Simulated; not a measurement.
**ScAl2 with Si on a Al site: unfolded bands**

Wanted: the spectral function A(k,E) of ScAl2 with Si on a Al site along the parent's path.

Method: DFT, PBEsol, plane-wave PAW, default files, scalar-relativistic.

## (1) The host crystal

The structure is cubic, space group Fd-3m (No. 227). The conventional cell has a = 7.555 Å, b = 7.555 Å, c = 7.555 Å, α = 90.00°, β = 90.00°, γ = 90.00°. Nearest to Sc lie 12 Al at 3.13 Å and 4 Sc at 3.27 Å. Nearest to Al lie 6 Al at 2.67 Å and 6 Sc at 3.13 Å. Farther neighbours are not listed.

## (2) The host crystal

The perfect host is the reference for the supercell.

input.yaml reads:

```yaml
crystal:
  lattice:
    - [0.0, 3.7776526849, 3.7776526849]
    - [3.7776526849, 0.0, 3.7776526849]
    - [3.7776526849, 3.7776526849, 0.0]
  atoms:
    - { symbol: Sc, position: [0.25, 0.25, 0.25] }
    - { symbol: Sc, position: [0.0, 0.0, 0.0] }
    - { symbol: Al, position: [0.625, 0.625, 0.125] }
    - { symbol: Al, position: [0.625, 0.125, 0.625] }
    - { symbol: Al, position: [0.125, 0.625, 0.625] }
    - { symbol: Al, position: [0.625, 0.625, 0.625] }
kpoints:
  mp_grid: { grid: [6, 6, 6] }
scf:
  occupations: { method: fermi_dirac, width: 0.05 }
  n_extra_bands: 4
hamiltonian:
  xc: pbesol
  pseudopotentials: { kind: paw }
output:
  forces: true
  stress: true
```

Run with:

```bash
$ dft run input.yaml --threads 2 --pin off --max-ram 6144MiB --backend cpu --events-out ev --progress --plain --runs-dir out
```

Numbers of over 12 decimals in the logs are rounded to 6 here.

Output:

```text
scf.n_extra_bands = 4 over 17 filled bands (N_el = 34.0): the run solves 21 bands
Engine: dft, aarch64-unknown-linux-gnu
Pseudopotentials: kind: paw
Pseudopotential: Sc, paw, valence charge 11, recommended cutoff 420 eV (normal), Sc.paw
Pseudopotential: Al, paw, valence charge 3, recommended cutoff 420 eV (normal), Al.paw
Functional definition: PBEsol
  exchange = pbesol_x
  correlation = pbesol_c
Crystal: 6 atoms, lattice volume = 107.819 Å³
Basis set: ecut = 420 eV, 2085 PW (Γ), exchange–correlation on 72×72×72 points (8 copies of the dense FFT grid, shifted against one another)
Bands: 21, of which v1, the nominal top of the filled ones, is band 17 counted from 1 (16 counted from 0)
Symmetry: 48 space group operations
Space group: Fd-3m (ITA 227), of the structure as read, at distance tolerance 4.8e-5 Å
k-points: 16 of 216
Non-local potential: Sc, projectors of the file, l = 0: 3, l = 1: 2, l = 2: 3, l = 3: 1
Non-local potential: Al, projectors of the file, l = 0: 2, l = 1: 2, l = 2: 1
PAW form: soft (Blöchl's): semilocal exchange-correlation on the pseudo side does not see the compensation charge
PAW frozen core: Sc, regenerated for the run's functional, and the local potential with it (the file was generated under x = pbe(κ = 0.804, μ = 0.219515), c = pbe(β = 0.066725))
PAW frozen core: Al, regenerated for the run's functional, and the local potential with it (the file was generated under x = pbe(κ = 0.804, μ = 0.219515), c = pbe(β = 0.066725))
PAW one-centre angular grid: Sc, 590 points (default); XC on 64 Gauss nodes
PAW one-centre angular grid: Al, 110 points (default); XC on 64 Gauss nodes
Initial density: superposition of atomic densities (neutral atoms: chi_scale 0, normalization atom), corrected by the library's trained network
Initial wavefunctions: pseudopotential atomic-orbital guess
Functional: x = pbesol(κ = 0.804, μ = 0.123457), c = pbesol(β = 0.046)
SCF iter   1: F=—  HF=-6323.904863 eV  |F-HF|=—  |Δ(HF+E_count)|=         —  Δρ=3.38e-3  dr2=1.42e-2  ethr=1.77e-3  ⟨swp⟩=6.1  Hψ=1771  notcnv=0
preconditioner: auto → Kerker (q_TF=auto, 2.251 Å⁻¹)  [metal: Δε(μ)=0.087 eV  Ē_g=4.605 eV  σ=0.050 eV  W_gap=0.41  n_scr=14 (ndim 8)  ℏωp=15.2 eV  f_vac=0.000  D(μ)=3.02/eV (n_scr^D=14)]
SCF iter   2: F=—  HF=-6323.901756 eV  |F-HF|=—  |Δ(HF+E_count)|=   3.11e-3  Δρ=1.03e-3  dr2=8.29e-4  ethr=4.17e-5  ⟨swp⟩=3.1  Hψ=798  notcnv=0
SCF iter   3: F=—  HF=-6323.901711 eV  |F-HF|=—  |Δ(HF+E_count)|=   4.46e-5  Δρ=5.19e-4  dr2=2.77e-4  ethr=2.44e-6  ⟨swp⟩=1.9  Hψ=377  notcnv=0
SCF iter   4: F=—  HF=-6323.901699 eV  |F-HF|=—  |Δ(HF+E_count)|=   1.26e-5  Δρ=8.90e-5  dr2=8.50e-6  ethr=8.16e-7  ⟨swp⟩=1.9  Hψ=474  notcnv=0
SCF iter   5: F=—  HF=-6323.901726 eV  |F-HF|=—  |Δ(HF+E_count)|=   2.76e-5  Δρ=1.30e-5  dr2=1.89e-7  ethr=2.50e-8  ⟨swp⟩=1.0  Hψ=336  notcnv=0
SCF iter   6: F=-6323.901726 eV  HF=-6323.901726 eV  |F-HF|=1.44e-9  |Δ(HF+E_count)|=   1.75e-8  Δρ=2.00e-6  dr2=4.60e-9  ethr=2.94e-10  ⟨swp⟩=3.7  Hψ=973  notcnv=0
SCF 1 converged in 6 iterations: F = -6323.901726 eV  dr2 = 4.60e-9
  greatest PAW one-centre occupation: 0.998 electrons in one spin orbital (limit 2), on the Sc atom at site 1 (counted from 0), in its partial waves of l = 0
SCF converged after 6 iterations
Free energy (F): -6323.901726 eV
Harris-Foulkes:  -6323.901726 eV  (|F-HF|=1.44e-9)
Internal energy: -6323.876002 eV  (E = F + TS)
E sigma→0 (E₀):  -6323.888864 eV
Entropy (-TS):   -0.025724 eV (-4.287 meV/atom)
Fermi energy:    8.933386 eV
--- Per-component energies (eV) ---
  E_band       = -287.704866
  E_kinetic    = 616.433657
  E_local      = -1952.116459  (includes V_loc(G=0)·N_el)
  E_nonlocal   = 209.763487
  E_hartree    = 730.722848
  E_xc         = -366.020170
  E_vxc        = -375.956472  (∫ρ·V_xc dr)
  E_paw        = -3683.913708  (= ΣΔE_a)
  E_vpaw       = -247.273379  (= ΣTr[D̂ρ^β])
  E_aug_tail   = 0.000010  (compensation charges beyond the density's cutoff)
  E_ewald      = -1879.080273
  E_core_change = 0.334606  (= ΣΔE_core)
  E_smearing   = -0.025724  (= −TS)
  E_closure    = -0.000000  (closes the sum)
  Σ components = -6323.901726   (vs F -6323.901726, Δ=0.00e0)
--- Forces (eV/Å), atoms counted from 1 ---
  atom   1  Sc     0.00000000     0.00000000     0.00000000
  atom   2  Sc     0.00000000    -0.00000000     0.00000000
  atom   3  Al     0.00000000    -0.00000000     0.00000000
  atom   4  Al     0.00000000    -0.00000000    -0.00000000
  atom   5  Al     0.00000000    -0.00000000    -0.00000000
  atom   6  Al     0.00000000    -0.00000000    -0.00000000
  max |Σ_I F_I| component: 1.85e-17 eV/Å
--- Stress (GPa, compression-positive) ---
       -1.027190      -0.000000       0.000000
        0.000000      -1.027190       0.000000
        0.000000       0.000000      -1.027190
  P = ⅓ Tr σ = -1.0272 GPa (-10.272 kbar)
```

Wall time 2 s (2 threads of Arm Neoverse N1, shared host); peak memory 0.36 GiB; 3.8 s of CPU time.

In the SCF lines HF is the Harris–Foulkes energy and dr2 the Hartree energy of the density residual, in eV; the loop may stop once dr2 is under the threshold and the program's other checks hold. Hψ counts applications of the Hamiltonian.

Numbers from this step:

* free energy: -6323.9017 eV
* energy at zero smearing: -6323.8889 eV
* smearing term TS: 0.02572 eV
* Fermi energy: 8.933 eV
* symmetry operations: 48
* pressure: -1.027 GPa

The run ends at a pressure of -1.03 GPa.

## (3) Relaxation

System of this step: Sc8Al15Si. The cell holds 24 atoms: 8 Sc, 15 Al and 1 Si. Cell: a = 7.555 Å, b = 7.555 Å, c = 7.555 Å, α = 90.0°, β = 90.0°, γ = 90.0°. It derives from ScAl2. How the cell was made: dopant; site: Al; dopant: Si. Nearest the centre at fractional (0.125, 0.125, 0.625): Si22 at 0.00 Å, Al9 at 2.67 Å, Al19 at 2.67 Å, Al16 at 2.67 Å, Al18 at 2.67 Å, Al14 at 2.67 Å, Al10 at 2.67 Å, Sc1 at 3.13 Å.

Atoms near a foreign or missing neighbour move off the ideal sites, so they are relaxed first.

input.yaml reads:

```yaml
crystal:
  lattice:
    - [7.5553053698, 0.0, 0.0]
    - [0.0, 7.5553053698, 0.0]
    - [0.0, 0.0, 7.5553053698]
  atoms:
    - { symbol: Sc, position: [0.25, 0.25, 0.25] }
    - { symbol: Sc, position: [0.75, 0.75, 0.25] }
    - { symbol: Sc, position: [0.75, 0.25, 0.75] }
    - { symbol: Sc, position: [0.25, 0.75, 0.75] }
    - { symbol: Sc, position: [0.0, 0.0, 0.0] }
    - { symbol: Sc, position: [0.5, 0.5, 0.0] }
    - { symbol: Sc, position: [0.5, 0.0, 0.5] }
    - { symbol: Sc, position: [0.0, 0.5, 0.5] }
    - { symbol: Al, position: [0.375, 0.375, 0.625] }
    - { symbol: Al, position: [0.875, 0.875, 0.625] }
    - { symbol: Al, position: [0.875, 0.375, 0.125] }
    - { symbol: Al, position: [0.375, 0.875, 0.125] }
    - { symbol: Al, position: [0.375, 0.625, 0.375] }
    - { symbol: Al, position: [0.875, 0.125, 0.375] }
    - { symbol: Al, position: [0.875, 0.625, 0.875] }
    - { symbol: Al, position: [0.375, 0.125, 0.875] }
    - { symbol: Al, position: [0.625, 0.375, 0.375] }
    - { symbol: Al, position: [0.125, 0.875, 0.375] }
    - { symbol: Al, position: [0.125, 0.375, 0.875] }
    - { symbol: Al, position: [0.625, 0.875, 0.875] }
    - { symbol: Al, position: [0.625, 0.625, 0.625] }
    - { symbol: Si, position: [0.125, 0.125, 0.625] }
    - { symbol: Al, position: [0.125, 0.625, 0.125] }
    - { symbol: Al, position: [0.625, 0.125, 0.125] }
kpoints:
  mp_grid: { grid: [4, 4, 4] }
scf:
  occupations: { method: fermi_dirac, width: 0.05 }
  n_extra_bands: 25
hamiltonian:
  xc: pbesol
  pseudopotentials: { kind: paw }
output:
  forces: true
relax:
  f_tol: 0.04
  max_steps: 40
```

Output:

```text
[...]
Crystal: 24 atoms, lattice volume = 431.277 Å³
Basis set: ecut = 420 eV, 8385 PW (Γ), exchange–correlation on 108×108×108 points (8 copies of the dense FFT grid, shifted against one another)
Bands: 94, of which v1, the nominal top of the filled ones, is band 69 counted from 1 (68 counted from 0)
Symmetry: 12 space group operations
[...]
k-points: 13 of 64
[...]
SCF iter   1: F=—  HF=-25392.684120 eV  |F-HF|=—  |Δ(HF+E_count)|=         —  Δρ=3.14e-3  dr2=4.58e-2  ethr=1.77e-3  ⟨swp⟩=6.6  Hψ=5697  notcnv=0  defer=3
[...]
SCF iter   6: F=-25392.676629 eV  HF=-25392.676629 eV  |F-HF|=2.87e-8  |Δ(HF+E_count)|=   1.51e-7  Δρ=3.38e-6  dr2=4.52e-8  ethr=7.02e-10  ⟨swp⟩=1.5  Hψ=3102  notcnv=0
SCF 1 converged in 6 iterations: F = -25392.676629 eV  dr2 = 4.52e-8
[...]
relax step   1: F+E_penalty+E_count = -25392.67662935 eV  Δ(F+E_penalty+E_count) = +0.000e0 eV  max|allowed force component| = 7.859e-2 eV/Å  Δτ_max = 0.0000 Å  (6 SCF iters, dr2 threshold 4.00e-5 eV, accepted)
[...]
iter 1 solved again at ethr=1.19e-4 eV; its pass at ethr=3.10e-3 eV (dr2=1.64e-1 eV) is discarded
[...]
SCF iter   6: F=-25392.680276 eV  HF=-25392.680276 eV  |F-HF|=4.45e-8  |Δ(HF+E_count)|=   2.04e-7  Δρ=3.11e-6  dr2=7.10e-8  ethr=7.30e-11  ⟨swp⟩=4.1  Hψ=3516  notcnv=0
SCF 2 converged in 6 iterations: F = -25392.680276 eV  dr2 = 7.10e-8
relax step   2: F+E_penalty+E_count = -25392.68027590 eV  Δ(F+E_penalty+E_count) = -3.647e-3 eV  max|allowed force component| = 6.850e-2 eV/Å  Δτ_max = 0.0371 Å  (6 SCF iters, accepted)
SCF iter   1: F=—  HF=-25392.689325 eV  |F-HF|=—  |Δ(HF+E_count)|=         —  Δρ=9.91e-4  dr2=2.98e-2  ethr=2.72e-4  ⟨swp⟩=2.4  Hψ=1895  notcnv=0  defer=115
[...]
SCF iter   6: F=-25392.686313 eV  HF=-25392.686313 eV  |F-HF|=5.74e-9  |Δ(HF+E_count)|=   4.38e-8  Δρ=1.31e-6  dr2=1.12e-8  ethr=7.30e-11  ⟨swp⟩=3.9  Hψ=3184  notcnv=0
SCF 3 converged in 6 iterations: F = -25392.686313 eV  dr2 = 1.12e-8
relax step   3: F+E_penalty+E_count = -25392.68631307 eV  Δ(F+E_penalty+E_count) = -6.037e-3 eV  max|allowed force component| = 2.740e-3 eV/Å  Δτ_max = 0.0179 Å  (6 SCF iters, accepted)
SCF converged after 6 iterations
Free energy (F): -25392.686313 eV
[...]
Internal energy: -25392.564358 eV  (E = F + TS)
E sigma→0 (E₀):  -25392.625336 eV
Entropy (-TS):   -0.121955 eV (-5.081 meV/atom)
Fermi energy:    9.021445 eV
[...]
--- Forces (eV/Å), atoms counted from 1 ---
  atom   1  Sc     0.00064572     0.00064572    -0.00130088
  atom   2  Sc     0.00071853     0.00071853     0.00071853
  atom   3  Sc    -0.00130088     0.00064572     0.00064572
  atom   4  Sc     0.00064572    -0.00130088     0.00064572
  atom   5  Sc    -0.00064572    -0.00064572     0.00130088
  atom   6  Sc    -0.00071853    -0.00071853    -0.00071853
  atom   7  Sc     0.00130088    -0.00064572    -0.00064572
  atom   8  Sc    -0.00064572     0.00130088    -0.00064572
  atom   9  Al    -0.00151040    -0.00151040     0.00005822
  atom  10  Al     0.00151040     0.00151040    -0.00005822
  atom  11  Al     0.00274027    -0.00274027     0.00000000
  atom  12  Al    -0.00274027     0.00274027    -0.00000000
  atom  13  Al    -0.00274027     0.00000000     0.00274027
  atom  14  Al     0.00151040    -0.00005822     0.00151040
  atom  15  Al     0.00274027     0.00000000    -0.00274027
  atom  16  Al    -0.00151040     0.00005822    -0.00151040
  atom  17  Al     0.00000000    -0.00274027     0.00274027
  atom  18  Al    -0.00005822     0.00151040     0.00151040
  atom  19  Al     0.00005822    -0.00151040    -0.00151040
  atom  20  Al     0.00000000     0.00274027    -0.00274027
  atom  21  Al    -0.00000000     0.00000000     0.00000000
  atom  22  Si     0.00000000     0.00000000    -0.00000000
  atom  23  Al    -0.00000000    -0.00000000    -0.00000000
  atom  24  Al     0.00000000    -0.00000000    -0.00000000
  max |Σ_I F_I| component: 2.53e-18 eV/Å
--- Relaxed structure (3 steps of the walk, 3 accepted, 0 SCFs on fresh bases) ---
  F+E_penalty+E_count = -25392.68631307 eV   max|allowed force component| = 2.740e-3 eV/Å
  atoms:
    - { symbol: Sc, position: [0.248714, 0.248714, 0.251788] }
    - { symbol: Sc, position: [0.749960, 0.749960, 0.249960] }
    - { symbol: Sc, position: [0.751788, 0.248714, 0.748714] }
    - { symbol: Sc, position: [0.248714, 0.751788, 0.748714] }
    - { symbol: Sc, position: [0.0012858, 0.0012858, -0.00178795] }
    - { symbol: Sc, position: [0.500040, 0.500040, 3.9558607934978776e-5] }
    - { symbol: Sc, position: [0.498212, 0.0012858, 0.501286] }
    - { symbol: Sc, position: [0.0012858, 0.498212, 0.501286] }
    - { symbol: Al, position: [0.374495, 0.374495, 0.625408] }
    - { symbol: Al, position: [0.875505, 0.875505, 0.624592] }
    - { symbol: Al, position: [0.875700, 0.374300, 0.125000] }
    - { symbol: Al, position: [0.374300, 0.875700, 0.125000] }
    - { symbol: Al, position: [0.374300, 0.625000, 0.375700] }
    - { symbol: Al, position: [0.875505, 0.124592, 0.375505] }
    - { symbol: Al, position: [0.875700, 0.625000, 0.874300] }
    - { symbol: Al, position: [0.374495, 0.125408, 0.874495] }
    - { symbol: Al, position: [0.625000, 0.374300, 0.375700] }
    - { symbol: Al, position: [0.124592, 0.875505, 0.375505] }
    - { symbol: Al, position: [0.125408, 0.374495, 0.874495] }
    - { symbol: Al, position: [0.625000, 0.875700, 0.874300] }
    - { symbol: Al, position: [0.625000, 0.625000, 0.625000] }
    - { symbol: Si, position: [0.125000, 0.125000, 0.625000] }
    - { symbol: Al, position: [0.125000, 0.625000, 0.125000] }
    - { symbol: Al, position: [0.625000, 0.125000, 0.125000] }
```

Run time: 86 s. Hardware: 2 threads; peak memory 1.1 GiB.

This run has no spin polarisation although its electron count is odd.

Relaxation path:

```
step  energy less that of the first step (eV)  largest force component (eV/Å)
   1                                   0.0000                          0.0786
   2                                  -0.0036                          0.0685
   3                                  -0.0097                          0.0027
```

Forces are held to the 12 operations that the run works with; a distortion that breaks them can't arise in this run.

The atoms that moved most (Å):

```
atom      dx      dy      dz  length
 Sc5   0.010   0.010  -0.014   0.019
 Sc1  -0.010  -0.010   0.014   0.019
 Sc3   0.014  -0.010  -0.010   0.019
 Sc4  -0.010   0.014  -0.010   0.019
 Sc8   0.010  -0.014   0.010   0.019
 Sc7  -0.014   0.010   0.010   0.019
Al17   0.000  -0.005   0.005   0.007
Al13  -0.005   0.000   0.005   0.007
```

Final coordinates:

```cif
data_structure
_symmetry_space_group_name_H-M 'P 1'
_symmetry_Int_Tables_number 1
_cell_length_a 7.5553
_cell_length_b 7.5553
_cell_length_c 7.5553
_cell_angle_alpha 90.000
_cell_angle_beta 90.000
_cell_angle_gamma 90.000
_cell_volume 431.28
loop_
_atom_site_label
_atom_site_type_symbol
_atom_site_fract_x
_atom_site_fract_y
_atom_site_fract_z
_atom_site_occupancy
Sc1 Sc 0.24871 0.24871 0.25179 1
Sc2 Sc 0.74996 0.74996 0.24996 1
Sc3 Sc 0.75179 0.24871 0.74871 1
Sc4 Sc 0.24871 0.75179 0.74871 1
Sc5 Sc 0.00129 0.00129 0.99821 1
Sc6 Sc 0.50004 0.50004 0.00004 1
Sc7 Sc 0.49821 0.00129 0.50129 1
Sc8 Sc 0.00129 0.49821 0.50129 1
Al9 Al 0.37449 0.37449 0.62541 1
Al10 Al 0.87551 0.87551 0.62459 1
Al11 Al 0.87570 0.37430 0.12500 1
Al12 Al 0.37430 0.87570 0.12500 1
Al13 Al 0.37430 0.62500 0.37570 1
Al14 Al 0.87551 0.12459 0.37551 1
Al15 Al 0.87570 0.62500 0.87430 1
Al16 Al 0.37449 0.12541 0.87449 1
Al17 Al 0.62500 0.37430 0.37570 1
Al18 Al 0.12459 0.87551 0.37551 1
Al19 Al 0.12541 0.37449 0.87449 1
Al20 Al 0.62500 0.87570 0.87430 1
Al21 Al 0.62500 0.62500 0.62500 1
Si22 Si 0.12500 0.12500 0.62500 1
Al23 Al 0.12500 0.62500 0.12500 1
Al24 Al 0.62500 0.12500 0.12500 1
```

Numbers from this step:

```yaml
free_energy: -25392.6863 eV
energy_at_zero_smearing: -25392.6253 eV
smearing_term_ts: 0.1220 eV
fermi_energy: 9.021 eV
symmetry_operations: 12
```

The relaxation ends 0.4 meV an atom lower, with a largest force component of 0.0027 eV/Å.

(Continued in part 2 of 3.)

[Logs are printed without paths, hosts, clocks, repeated set-up lines and the standing remarks that a program may print on its own settings, such as how far it seeks lower states.]

[Hosts, paths, dates, database ids (printed as entryN), source tags and the programs' standing remarks are cut or masked in the printed files.]

[Maps of the electrostatic potential energy from the program leave out the sawtooth potential of an applied field or a dipole correction, so their vacuum need not be flat; work functions include it.]
